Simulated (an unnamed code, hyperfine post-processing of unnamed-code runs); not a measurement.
# Reading the 7Li spectrum of Li2NiPO4F

Calculated values: DFT, PBEsol+U, plane-wave PAW, default files (PAW set soft_2), collinear spin, scalar-relativistic (unnamed code), contact and point-dipole shifts scaled to 320 K with Θ = 0 K (a pure Curie law); spin-only moments, above the ordering temperature.

```xyz
18
Lattice="5.3080 0.0000 0.0000 -0.4368 5.3257 0.0000 -2.3039 -2.3649 6.5998" Properties=species:S:1:pos:R:3 pbc="T T T"
Ni    3.6959    4.1101    3.3740
Ni    5.2867   -0.0429    0.1090
P    -0.1954    1.6125    5.0835
P     2.7176    1.2963    1.7434
F    -0.3054    4.0937    1.7843
F     2.7576   -1.1658    5.0089
O     1.0567    1.6672    5.9879
O     2.5375    2.5729    2.5990
O     1.5603    1.2040    0.6982
O     4.0261    1.3409    0.9049
O    -1.5542    1.5123    5.8397
O    -0.0107    0.3037    4.2641
O     2.7167    0.0799    2.7092
O    -0.2215    2.9256    4.2494
Li    2.3732    0.7809    4.5764
Li    1.1090    3.8254    3.0438
Li    0.6253   -1.0076    5.7010
Li    0.1637    2.6145    0.6750
```

7Li MAS at 7.05 T (116.7 MHz), 30 kHz, 320 K; contact and dipolar shift alone, no orbital or quadrupolar part; lines under 1.5 % of the strongest are left out. NMR lines, with heights relative to the strongest:

| position (ppm) | intensity |
| --- | --- |
| -785.9 | 1.9 |
| -772.2 | 3.1 |
| -544.6 | 3.5 |
| -533.6 | 2.7 |
| -528.7 | 12 |
| -515.1 | 18 |
| -287.4 | 39 |
| -276.4 | 35 |
| -271.6 | 58 |
| -257.9 | 58 |
| -30.3 | 92 |
| -19.3 | 100 |
| -14.4 | 46 |
| -0.8 | 34 |
| 226.9 | 22 |
| 237.9 | 20 |
| 242.7 | 22 |
| 256.4 | 19 |
| 484.0 | 10 |
| 495.0 | 9.2 |
| 499.9 | 21 |
| 513.5 | 24 |
| 757.0 | 5.5 |
| 770.7 | 8.4 |
| 1014.2 | 1.5 |
| 1027.8 | 2.8 |

**Question.** Which lines are isotropic ones rather than spinning sidebands, and which Li atoms give them?

Sidebands are spaced by 257 ppm (the spinning rate over the resonance of 116.7 MHz). An isotropic line need not be the tallest: it is the area-weighted centre of its own family of sidebands, and the one that stays put when the rate is changed. Isotropic shifts: -19 ppm for atom 15 (4 Ni through links of 89 to 96° (4) and 137 to 139° (2)), reduced anisotropy 481 ppm; -1 ppm for atom 16 (4 Ni through links of 72° (1), 81 to 88° (4) and 130 to 132° (2)), reduced anisotropy 899 ppm; -30 ppm for atom 17 (4 Ni through links of 84 to 93° (4), 109° (1) and 148° (1)), reduced anisotropy 514 ppm; -14 ppm for atom 18 (3 Ni through links of 84 to 90° (4) and 128° (1)), reduced anisotropy 779 ppm. The families' total areas stand as 1:1:1:1; where areas are equal the match rests on the calculation.

Run time: 65 s on 4 threads of Intel Xeon Platinum 8488C (Sapphire Rapids), shared host (unnamed code, SCF and fields at the nuclei, PBEsol+U, spin-polarised, Li2NiPO4F, 18 atoms, k-mesh 5×5×4, cutoff 420 eV).

[Logs are printed without paths, hosts, clocks, repeated set-up lines and the standing remarks that a program may print on its own settings, such as how far it seeks lower states.]

[Hosts, paths, dates, database ids (printed as entryN), source tags and the programs' standing remarks are cut or masked in the printed files.]
